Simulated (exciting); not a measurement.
Consider MgF2, space group Pa-3.

```
Mg F
1.0
     4.76150    0.00000    0.00000
     0.00000    4.76150    0.00000
     0.00000    0.00000    4.76150
Mg F
4 8
Direct
  0.00000 0.50000 0.50000
  0.50000 0.50000 0.00000
  0.50000 0.00000 0.50000
  0.00000 0.00000 0.00000
  0.34510 0.15490 0.84510
  0.15490 0.84510 0.34510
  0.84510 0.34510 0.15490
  0.65490 0.65490 0.65490
  0.65490 0.84510 0.15490
  0.84510 0.15490 0.65490
  0.15490 0.65490 0.84510
  0.34510 0.34510 0.34510
```

Absorber: atom 5, with 3 Mg at 1.95 Å (trigonal planar, site symmetry 3). Method: exciting, all-electron LAPW+lo, LDA, exchange and screened direct term (singlet BSE), 3×3×3 shifted k points, 37 conduction bands, |G+q| up to 3 bohr⁻¹, full RPA screening with nempty = 68, Lorentzian half width 0.45 eV.

Predict the F K near-edge structure at this level.

Bound core exciton? Yes on this mesh: the first bright state (over 5 % of the brightest) lies at -0.68 eV from the Kohn–Sham onset and at -1.12 eV from the lowest bare transition of its own mesh; weaker or dark states reach down to -1.77 eV. Maxima (height): 0.5 eV (0.98) and 1.3 eV (1.00).

Energy from the Kohn–Sham onset, core level to the lowest empty state found on the meshes used; Im ε in relative units:

```tsv
E (eV)	Im ε
-4.5	0.02
-4.0	0.03
-3.5	0.03
-3.0	0.04
-2.5	0.06
-2.0	0.08
-1.5	0.13
-1.0	0.26
-0.5	0.54
0.0	0.85
0.5	0.97
1.0	0.95
1.5	0.96
2.0	0.80
2.5	0.73
3.0	0.66
3.5	0.57
4.0	0.49
4.5	0.48
5.0	0.45
5.5	0.41
6.0	0.39
6.5	0.35
7.0	0.31
7.5	0.26
8.0	0.21
8.5	0.19
9.0	0.17
9.5	0.16
10.0	0.15
10.5	0.12
11.0	0.10
11.5	0.09
12.0	0.08
12.5	0.07
13.0	0.08
13.5	0.10
14.0	0.11
14.5	0.10
15.0	0.11
15.5	0.11
16.0	0.12
16.5	0.13
17.0	0.13
```

Binding energies aren't converged on 27 k points, and fine structure above the first lines is partly noise of the mesh. Exchange and the short-range direct term aren't converged in the kernel cutoff. The zero comes from the unshifted 3×3×3 ground-state mesh; it is exact only where the band minimum lies on that mesh. The structure is a published determination, not relaxed.

Measured cost of this study's runs, whether or not they are used above (exciting, LDA, LAPW, MgF2, 12 atoms, k-mesh 3×3×3), all on 2 MPI ranks of Arm Neoverse V2, shared host:

| run | empty bands | runs | wall time |
| --- | --- | --- | --- |
| SCF | – | 2 | 96 s to 1.8 min each |
| core-level BSE | 37 | 1 | 24 min |

Each time is that of one step. Some steps read the files of earlier runs, which need not all be listed here.

[Banner, clock and machine lines of the logs are left out without a mark of their own.]

[Logs are printed without paths, hosts, clocks, repeated set-up lines and the standing remarks that a program may print on its own settings, such as how far it seeks lower states.]

[Hosts, paths, dates, database ids (printed as entryN), source tags and the programs' standing remarks are cut or masked in the printed files.]
